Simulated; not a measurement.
# Magnetic state of MnAu4 from several starts

Aim: find out whether MnAu4 carries moments, and which collinear order costs least.

Program: an electronic-structure code. Level of theory: LDA; plane-wave spin-polarised DFT, collinear, default PAW files, self-consistent single point. Results are calculated unless marked as measured.

### 1. Starting point

It takes space group I4/m (No. 87, tetragonal). The conventional cell has a = 6.531 Å, b = 6.531 Å, c = 4.002 Å, α = 90.00°, β = 90.00°, γ = 90.00°. Mn has 12 Au at 2.86 to 2.93 Å nearest. Au has 9 Au at 2.85 to 2.98 Å and 3 Mn at 2.86 to 2.93 Å nearest. Farther neighbours are not listed.

### 2. Order 1, typed as ferro +

A self-consistent run from these starting moments shows which magnetic state they lead to.

All moments start parallel, the simplest order.

input.yaml

```yaml
crystal:
  lattice:
    - [-3.2652766479, 3.2652766479, 2.0010586799]
    - [3.2652766479, -3.2652766479, 2.0010586799]
    - [3.2652766479, 3.2652766479, -2.0010586799]
  atoms:
    - { symbol: Mn, position: [0.0, 0.0, 0.0], spin: 3.5 }
    - { symbol: Au, position: [0.60154496, 0.79538826, 0.39693323] }
    - { symbol: Au, position: [0.79538826, 0.39845504, 0.1938433] }
    - { symbol: Au, position: [0.20461174, 0.60154496, 0.8061567] }
    - { symbol: Au, position: [0.39845504, 0.20461174, 0.60306677] }
magnetization:
  spin_polarized: true
kpoints:
  mp_grid: { grid: [14, 14, 14] }
hamiltonian:
  xc: lda
scf:
  occupations: { method: fermi_dirac, width: 0.1 }
  lower_state_search: "off"
checkpoint:
  write: ground.run
  compress: false
  write_wavefunctions: false
  write_every: 100000
```

Launch:

```bash
$ dft run input.yaml --threads 4 --pin off --max-ram 8192MiB --backend cpu --events-out ev --progress --plain --runs-dir out
```

Numbers of over 12 decimals in the logs are rounded to 6 here.

Log:

```text
Engine: dft, aarch64-unknown-linux-gnu
Pseudopotentials: kind: paw
Pseudopotential: Mn, paw, valence charge 15, recommended cutoff 420 eV (normal), Mn.paw
Pseudopotential: Au, paw, valence charge 19, recommended cutoff 420 eV (normal), Au.paw
Functional definition: SPW92
  exchange = slater_x
  correlation = pw_c
Crystal: 5 atoms, lattice volume = 85.341 Å³
Basis set: ecut = 420 eV, 1671 PW (Γ)
Bands: 57, of which v1, the nominal top of the filled ones, is band 46 counted from 1 (45 counted from 0)
Symmetry: 8 space group operations
Space group: I4/m (ITA 87), of the structure as read, at distance tolerance 4.4e-5 Å
Magnetic group: BNS 87.75 (UNI 735), of the structure as read, at distance tolerance 4.4e-5 Å
k-points: 376 of 2744
Non-local potential: Mn, projectors of the file, l = 0: 3, l = 1: 2, l = 2: 3, l = 3: 1
Non-local potential: Au, projectors of the file, l = 0: 3, l = 1: 2, l = 2: 2, l = 3: 1
PAW form: soft (Blöchl's): semilocal exchange-correlation on the pseudo side does not see the compensation charge
PAW frozen core: Mn, regenerated for the run's functional, and the local potential with it (the file was generated under x = pbe(κ = 0.804, μ = 0.219515), c = pbe(β = 0.066725))
PAW frozen core: Au, regenerated for the run's functional, and the local potential with it (the file was generated under x = pbe(κ = 0.804, μ = 0.219515), c = pbe(β = 0.066725))
PAW one-centre angular grid: Mn, 590 points (default); XC on 64 Gauss nodes
PAW one-centre angular grid: Au, 590 points (default); XC on 64 Gauss nodes
Initial density: superposition of atomic densities (chi_scale 0.1, normalization cell, long waves kept (reshape's long-wave potential 0.01 eV rms))
Starting moments: Σ|m| = 3.5 μB on 1 of 5 sites
Initial wavefunctions: pseudopotential atomic-orbital guess
Functional: x = slater, c = lda
SCF iter   1: F=—  HF=-55329.177161 eV  |F-HF|=—  |Δ(HF+E_count)|=         —  Δρ=3.55e-1 (↑1.45e-1 ↓3.55e-1)  dr2=2.94e2  dr2_m=1.15e1  M=0.162 μB ∫|m|=0.289 μB  β_m=0.30  ethr=3.10e-3  ⟨swp⟩=5.6  Hψ=135352  notcnv=0  defer=524
preconditioner: auto → Kerker (q_TF=auto, 2.758 Å⁻¹)  [metal: Δε(μ)=0.001 eV  Ē_g=9.011 eV  σ=0.100 eV  W_gap=0.00  n_scr=36 (ndim 8)  ℏωp=28.7 eV  f_vac=0.000  D(μ)=6.26/eV (n_scr^D=62)]
spin=Collinear: Kerker preconditioning applied to the charge; magnetization (m = ρ↑ − ρ↓) channel mixes plain (no charge-response kernel on spin).
SCF iter   2: F=—  HF=-55305.816333 eV  |F-HF|=—  |Δ(HF+E_count)|=    2.34e1  Δρ=1.28e-1 (↑1.28e-1 ↓8.75e-2)  dr2=2.73e1  dr2_m=3.71e-1  M=3.360 μB ∫|m|=3.463 μB  β_m=0.30  ethr=3.10e-3  ⟨swp⟩=4.0  Hψ=102822  notcnv=0  defer=1959
SCF iter   3: F=—  HF=-55301.735426 eV  |F-HF|=—  |Δ(HF+E_count)|=    4.08e0  Δρ=4.18e-2 (↑2.52e-2 ↓4.18e-2)  dr2=3.66e0  dr2_m=2.12e-1  M=3.705 μB ∫|m|=3.896 μB  β_m=0.30  ethr=3.10e-3  ⟨swp⟩=3.7  Hψ=94911  notcnv=0  defer=1764
SCF iter   4: F=—  HF=-55300.992877 eV  |F-HF|=—  |Δ(HF+E_count)|=   7.43e-1  Δρ=3.84e-2 (↑3.84e-2 ↓9.89e-3)  dr2=2.35e0  dr2_m=3.18e-1  M=3.685 μB ∫|m|=3.897 μB  β_m=0.30  ethr=3.10e-3  ⟨swp⟩=2.4  Hψ=78404  notcnv=0  defer=1819
SCF iter   5: F=—  HF=-55301.086754 eV  |F-HF|=—  |Δ(HF+E_count)|=   9.39e-2  Δρ=4.50e-2 (↑1.40e-2 ↓4.50e-2)  dr2=2.70e0  dr2_m=2.51e-1  M=3.947 μB ∫|m|=4.152 μB  β_m=0.30  ethr=2.58e-3  ⟨swp⟩=3.1  Hψ=73567  notcnv=0  defer=1819
SCF iter   6: F=—  HF=-55300.856031 eV  |F-HF|=—  |Δ(HF+E_count)|=   2.31e-1  Δρ=2.68e-2 (↑1.26e-2 ↓2.68e-2)  dr2=3.40e-1  dr2_m=2.89e-1  M=4.006 μB ∫|m|=4.238 μB  β_m=0.30  ethr=2.58e-3  ⟨swp⟩=2.0  Hψ=57846  notcnv=0  defer=1807
SCF iter   7: F=—  HF=-55300.838123 eV  |F-HF|=—  |Δ(HF+E_count)|=   1.79e-2  Δρ=1.64e-2 (↑1.64e-2 ↓1.26e-2)  dr2=2.12e-2  dr2_m=1.63e-1  M=3.981 μB ∫|m|=4.230 μB  β_m=0.30  ethr=3.74e-4  ⟨swp⟩=2.1  Hψ=49582  notcnv=0  defer=1807
Mixer restart at iter 7: flushing history
spin-set hold released at iteration 7 (the charge has settled, or the pull on large starting moments outlasts its swing): the magnetisation degrees of freedom join the quasi-Newton model from the next iteration; the mixer history was flushed
SCF iter   8: F=—  HF=-55300.849718 eV  |F-HF|=—  |Δ(HF+E_count)|=   1.16e-2  Δρ=1.14e-2 (↑1.11e-2 ↓1.14e-2)  dr2=2.68e-3  dr2_m=9.82e-2  M=4.011 μB ∫|m|=4.267 μB  β_m=0.65  ethr=2.33e-5  ⟨swp⟩=2.0  Hψ=59504  notcnv=0  defer=1802
SCF iter   9: F=—  HF=-55300.885086 eV  |F-HF|=—  |Δ(HF+E_count)|=   3.54e-2  Δρ=8.55e-3 (↑8.55e-3 ↓3.72e-3)  dr2=1.16e-1  dr2_m=4.93e-3  M=4.035 μB ∫|m|=4.313 μB  β_m=0.52  ethr=2.95e-6  ⟨swp⟩=2.5  Hψ=81991  notcnv=0  defer=1802
SCF iter  10: F=—  HF=-55300.869965 eV  |F-HF|=—  |Δ(HF+E_count)|=   1.51e-2  Δρ=3.59e-4 (↑2.76e-4 ↓3.59e-4)  dr2=3.74e-4  dr2_m=2.53e-5  M=4.075 μB ∫|m|=4.356 μB  β_m=0.65  ethr=2.95e-6  ⟨swp⟩=2.1  Hψ=83942  notcnv=0  defer=1803
SCF iter  11: F=—  HF=-55300.869909 eV  |F-HF|=—  |Δ(HF+E_count)|=   5.53e-5  Δρ=1.24e-4 (↑1.15e-4 ↓1.24e-4)  dr2=9.51e-5  dr2_m=1.06e-6  M=4.074 μB ∫|m|=4.354 μB  β_m=0.82  ethr=4.11e-7  ⟨swp⟩=2.0  Hψ=67440  notcnv=0  defer=1803
SCF iter  12: F=—  HF=-55300.869890 eV  |F-HF|=—  |Δ(HF+E_count)|=   1.95e-5  Δρ=4.18e-5 (↑4.05e-5 ↓4.18e-5)  dr2=1.26e-5  dr2_m=3.43e-8  M=4.073 μB ∫|m|=4.354 μB  β_m=0.89  ethr=1.04e-7  ⟨swp⟩=1.0  Hψ=41293  notcnv=0  defer=1803
SCF iter  13: F=—  HF=-55300.869888 eV  |F-HF|=—  |Δ(HF+E_count)|=   2.22e-6  Δρ=1.01e-5 (↑6.39e-6 ↓1.01e-5)  dr2=1.55e-7  dr2_m=1.97e-8  M=4.073 μB ∫|m|=4.353 μB  β_m=0.94  ethr=1.38e-8  ⟨swp⟩=1.5  Hψ=43558  notcnv=0  defer=1803
SCF iter  14: F=—  HF=-55300.869888 eV  |F-HF|=—  |Δ(HF+E_count)|=   4.50e-8  Δρ=8.24e-6 (↑8.24e-6 ↓6.63e-6)  dr2=2.09e-7  dr2_m=1.23e-9  M=4.073 μB ∫|m|=4.353 μB  β_m=0.94  ethr=1.10e-10  ⟨swp⟩=9.5  Hψ=138342  notcnv=0
SCF iter  15: F=-55300.869888 eV  HF=-55300.869888 eV  |F-HF|=9.42e-9  |Δ(HF+E_count)|=   2.60e-8  Δρ=2.04e-6 (↑2.04e-6 ↓1.69e-6)  dr2=1.17e-8  dr2_m=6.61e-11  M=4.073 μB ∫|m|=4.353 μB  ethr=1.10e-10  ⟨swp⟩=1.0  Hψ=107574  notcnv=0
SCF 1 converged in 15 iterations: F = -55300.869888 eV  dr2 = 1.17e-8
  greatest PAW one-centre occupation: 1.003 electrons in one spin orbital (limit 2), on the Mn atom at site 0 (counted from 0), in its partial waves of l = 1
SCF converged after 15 iterations
Magnetization: 4.0730 μB (47.5365 up, 43.4635 down)
Absolute magnetization: 4.3578 μB (∫|ρ↑−ρ↓|, with the PAW one-centre terms)
Spin contamination: 0.2621 ħ² per cell (⟨S²⟩ above its minimum at these occupations)
Per-site moments (μB) at R_I (Å): [(3.913319, 1.178713), (0.027848, 1.175107), (0.027848, 1.175107), (0.027848, 1.175107), (0.027848, 1.175107)]
Free energy (F): -55300.869888 eV
Harris-Foulkes:  -55300.869888 eV  (|F-HF|=9.42e-9)
Internal energy: -55300.816210 eV  (E = F + TS)
E sigma→0 (E₀):  -55300.843049 eV
Entropy (-TS):   -0.053678 eV (-10.736 meV/atom)
Fermi energy:    18.625410 eV
--- Per-component energies (eV) ---
  E_band       = -1170.783343
  E_kinetic    = 2716.889216
  E_local      = -8972.905248  (includes V_loc(G=0)·N_el)
  E_nonlocal   = 575.796503
  E_hartree    = 3761.668854
  E_xc         = -1017.021385
  E_vxc        = -1241.797179  (∫ρ·V_xc dr)
  E_paw        = -38939.193785  (= ΣΔE_a)
  E_vpaw       = -1772.113345  (= ΣTr[D̂ρ^β])
  E_aug_tail   = 0.005259  (compensation charges beyond the density's cutoff)
  E_ewald      = -13428.530447
  E_core_change = 2.474824  (= ΣΔE_core)
  E_smearing   = -0.053678  (= −TS)
  E_closure    = -0.000000  (closes the sum)
  Σ components = -55300.869888   (vs F -55300.869888, Δ=0.00e0)
```

Run time: 76 s. Hardware: 4 threads of Arm Neoverse V1, shared host; peak memory 2.1 GiB.

In the SCF lines HF is the Harris–Foulkes energy and dr2 the Hartree energy of the density residual, in eV; the loop may stop once dr2 is under the threshold and the program's other checks hold. Hψ counts applications of the Hamiltonian.

Site moment by atom:

| atom | site moment (μB) |
| --- | --- |
| Mn1 | 3.91 |
| Au2 | 0.03 |
| Au3 | 0.03 |
| Au4 | 0.03 |
| Au5 | 0.03 |

The run ends ferromagnetic, with moments up to 3.91 μB.

### 3. Start 2: antiferro q=(0,1/2,0) +−

Wavevectors q are in fractions of the reciprocal vectors of the first cell as typed.

Now an order with opposed moments, at the same cutoff and smearing.

This order needs a doubled cell of 10 atoms.

input.yaml, the sections that differ from step 2:

```yaml
crystal:
  lattice:
    - [-3.2652766479, 3.2652766479, 2.0010586799]
    - [6.5305532958, -6.5305532958, 4.0021173598]
    - [3.2652766479, 3.2652766479, -2.0010586799]
  atoms:
    - { symbol: Mn, position: [0.0, 0.0, 0.0], spin: 3.5 }
    - { symbol: Mn, position: [0.0, 0.5, 0.0], spin: -3.5 }
    - { symbol: Au, position: [0.60154496, 0.39769413, 0.39693323] }
    - { symbol: Au, position: [0.60154496, 0.89769413, 0.39693323] }
    - { symbol: Au, position: [0.79538826, 0.19922752, 0.1938433] }
    - { symbol: Au, position: [0.79538826, 0.69922752, 0.1938433] }
    - { symbol: Au, position: [0.20461174, 0.30077248, 0.8061567] }
    - { symbol: Au, position: [0.20461174, 0.80077248, 0.8061567] }
    - { symbol: Au, position: [0.39845504, 0.10230587, 0.60306677] }
    - { symbol: Au, position: [0.39845504, 0.60230587, 0.60306677] }
kpoints:
  mp_grid: { grid: [14, 7, 14] }
# magnetization, hamiltonian, scf, checkpoint: as in step 2
```

Log:

```text
Engine: dft, aarch64-unknown-linux-gnu
Pseudopotentials: kind: paw
Pseudopotential: Mn, paw, valence charge 15, recommended cutoff 420 eV (normal), Mn.paw
Pseudopotential: Au, paw, valence charge 19, recommended cutoff 420 eV (normal), Au.paw
Functional definition: SPW92
  exchange = slater_x
  correlation = pw_c
name one with --spill-dir DIR, on a local disk that has 1.87 GiB free on top of a fifth of its size, which is kept free (a 1 TiB disk: 206.67 GiB free)
with nothing else changed it takes a maximum of at least 8.37 GiB, with nothing to spare, and 9.21 GiB leaves up to a tenth: --max-ram 9.21GiB where that set the maximum, else more of the term that did, and with no share typed, where 9.21 GiB is over 0.88 of the host's memory or its container's limit, a share of 0.88 or more that holds the maximum too (--max-ram-frac F), where one does; The budget is ten elevenths of [...]
```

The job ended after 2.3 s (4 threads; peak memory 0.32 GiB).

The run ended with an error.

### 4. Run 3 (antiferro q=(1/2,1/2,1/2) +−)

The density is converged from the given moments; the state reached depends on that start.

This order needs a doubled cell of 10 atoms.

input.yaml, the sections that differ from step 3:

```yaml
crystal:
  lattice:
    - [-6.5305532958, 6.5305532958, 4.0021173598]
    - [0.0, 0.0, 4.0021173598]
    - [0.0, 6.5305532958, 0.0]
  atoms:
    - { symbol: Mn, position: [0.0, 0.0, 0.0], spin: 3.5 }
    - { symbol: Mn, position: [0.5, 0.0, 0.0], spin: -3.5 }
    - { symbol: Au, position: [0.704611735, 0.79538826, 0.39693323] }
    - { symbol: Au, position: [0.204611735, 0.79538826, 0.39693323] }
    - { symbol: Au, position: [0.10154496, 0.39845504, 0.1938433] }
    - { symbol: Au, position: [0.60154496, 0.39845504, 0.1938433] }
    - { symbol: Au, position: [0.39845504, 0.60154496, 0.8061567] }
    - { symbol: Au, position: [0.89845504, 0.60154496, 0.8061567] }
    - { symbol: Au, position: [0.795388265, 0.20461174, 0.60306677] }
    - { symbol: Au, position: [0.295388265, 0.20461174, 0.60306677] }
kpoints:
  mp_grid: { grid: [7, 14, 14] }
# magnetization, hamiltonian, scf, checkpoint: as in step 3
```

Log:

```text
[...]
Crystal: 10 atoms, lattice volume = 170.683 Å³
Basis set: ecut = 420 eV, 3329 PW (Γ)
Bands: 114, of which v1, the nominal top of the filled ones, is band 91 counted from 1 (90 counted from 0)
Symmetry: 8 space group operations
[...]
k-points: 204 of 1372
[...]
Starting moments: Σ|m| = 7 μB on 2 of 10 sites
[...]
Per-site moments (μB) at R_I (Å): [(3.969469, 1.178713), (-3.969469, 1.178713), (0.018716, 1.175107), (-0.018716, 1.175107), (0.018716, 1.175107), (-0.018716, 1.175107), (-0.018716, 1.175107), (0.018716, 1.175107), (-0.018716, 1.175107), (0.018716, 1.175107)]
Free energy (F): -110601.546865 eV
[...]
Internal energy: -110601.416724 eV  (E = F + TS)
E sigma→0 (E₀):  -110601.481794 eV
Entropy (-TS):   -0.130141 eV (-13.014 meV/atom)
Fermi energy:    18.687006 eV
[...]
[key lines of the parts left out:]
SCF converged after 14 iterations
Magnetization: 0.0000 μB (91.0000 up, 91.0000 down)
```

It took 1.8 min on 4 threads; peak memory 3.8 GiB.

Site moment by atom:

```
atom  site moment (μB)
 Mn1              3.97
 Mn2             -3.97
 Au3              0.02
 Au4             -0.02
 Au5              0.02
 Au6             -0.02
 Au7             -0.02
 Au8              0.02
 Au9             -0.02
Au10              0.02
```

The run ends antiferromagnetic, with moments up to 3.97 μB, 19.3 meV an atom above the first run in free energy.

### 5. Order 4, typed as antiferro q=(0,0,1/2) +−

The cell is doubled to 10 atoms to hold this order.

This run holds the same structure in another cell (a 10.065 → 5.033 Å, b 4.002 → 5.033 Å, c 6.531 → 10.065 Å, α 90.0 → 99.1°, β 49.5 → 99.1°, γ 66.6 → 133.1°).

input.yaml, the sections that differ from step 4:

```yaml
crystal:
  lattice:
    - [-3.2652766479, 3.2652766479, 2.0010586799]
    - [3.2652766479, -3.2652766479, 2.0010586799]
    - [6.5305532958, 6.5305532958, -4.0021173598]
  atoms:
    - { symbol: Mn, position: [0.0, 0.0, 0.0], spin: 3.5 }
    - { symbol: Mn, position: [0.0, 0.0, 0.5], spin: -3.5 }
    - { symbol: Au, position: [0.60154496, 0.79538826, 0.198466615] }
    - { symbol: Au, position: [0.60154496, 0.79538826, 0.698466615] }
    - { symbol: Au, position: [0.79538826, 0.39845504, 0.09692165] }
    - { symbol: Au, position: [0.79538826, 0.39845504, 0.59692165] }
    - { symbol: Au, position: [0.20461174, 0.60154496, 0.40307835] }
    - { symbol: Au, position: [0.20461174, 0.60154496, 0.90307835] }
    - { symbol: Au, position: [0.39845504, 0.20461174, 0.301533385] }
    - { symbol: Au, position: [0.39845504, 0.20461174, 0.801533385] }
kpoints:
  mp_grid: { grid: [14, 14, 7] }
# magnetization, hamiltonian, scf, checkpoint: as in step 4
```

Log:

```text
[...]
Crystal: 10 atoms, lattice volume = 170.683 Å³
Basis set: ecut = 420 eV, 3339 PW (Γ)
Bands: 114, of which v1, the nominal top of the filled ones, is band 91 counted from 1 (90 counted from 0)
Symmetry: 4 space group operations
[...]
k-points: 372 of 1372
[...]
Starting moments: Σ|m| = 7 μB on 2 of 10 sites
[...]
Per-site moments (μB) at R_I (Å): [(3.947815, 1.178713), (-3.947815, 1.178713), (0.016618, 1.175107), (-0.016618, 1.175107), (0.046061, 1.175107), (-0.046061, 1.175107), (-0.046061, 1.175107), (0.046061, 1.175107), (-0.016618, 1.175107), (0.016618, 1.175107)]
Free energy (F): -110601.579233 eV
[...]
Internal energy: -110601.442935 eV  (E = F + TS)
E sigma→0 (E₀):  -110601.511084 eV
Entropy (-TS):   -0.136298 eV (-13.630 meV/atom)
Fermi energy:    18.680839 eV
[...]
[key lines of the parts left out:]
SCF converged after 14 iterations
Magnetization: 0.0000 μB (91.0000 up, 91.0000 down)
```

Wall time 2.5 min (4 threads); peak memory 6.2 GiB; 9.6 min of CPU time.

The run ends antiferromagnetic, with moments up to 3.95 μB, 16.1 meV an atom above the first run in free energy.

### 6. Energies of the orders

Lowest of the starts tried; no proof of the ground state. Ranking, by row:

```csv
typed order,final state,order kept,energy over the lowest (meV an atom),energy (meV a magnetic atom),largest moment (μB),net moment (μB a cell),atoms
ferro +,ferromagnetic,yes,0,0,3.913,4.073,5
"antiferro q=(0,0,1/2) +-",antiferromagnetic,yes,16.05,80.27,3.948,0,10
"antiferro q=(1/2,1/2,1/2) +-",antiferromagnetic,yes,19.29,96.45,3.969,0,10
```

### 7. Results

```
lowest state found                : ferromagnetic (typed ferro +)
largest site moment in that state : 3.91 μB
net moment a cell in that state   : 4.07 μB
next state                        : antiferromagnetic, 80.3 meV a magnetic atom higher
```

**Reading.** Of the runs that finished, the ferromagnetic state from the start «ferro +» lies lowest, with moments up to 3.91 μB, 80 meV a magnetic atom below the next, an antiferromagnetic state. The moments on Mn change by no more than 2 % between the orders, so they keep their size. Not in the ranking, since the run did not finish: «antiferro q=(0,1/2,0) +−».

What this leaves open: Only free energies at a smearing of 0.1 eV are compared; with states at the Fermi level the differences shift at zero width. Only the starts of this study were tried; further patterns, canted and longer-period orders are not in the ranking. The cell is a computed entry of a database, at its computed volume; whether it is the phase that this substance takes at low temperature was not checked, so the results belong to this structure alone. The program's own search for lower states was off in the run that this rests on.

[Logs and program files are shortened in this print: banners, set-up blocks, solver, clock and traceback lines can be left out without a mark of their own.]

[Logs are printed without paths, hosts, clocks, repeated set-up lines and the standing remarks that a program may print on its own settings, such as how far it seeks lower states.]

[Hosts, paths, dates, database ids (printed as entryN), source tags and the programs' standing remarks are cut or masked in the printed files.]

[Where a cell is said to come from a database of computed structures, the database is the Materials Project.]
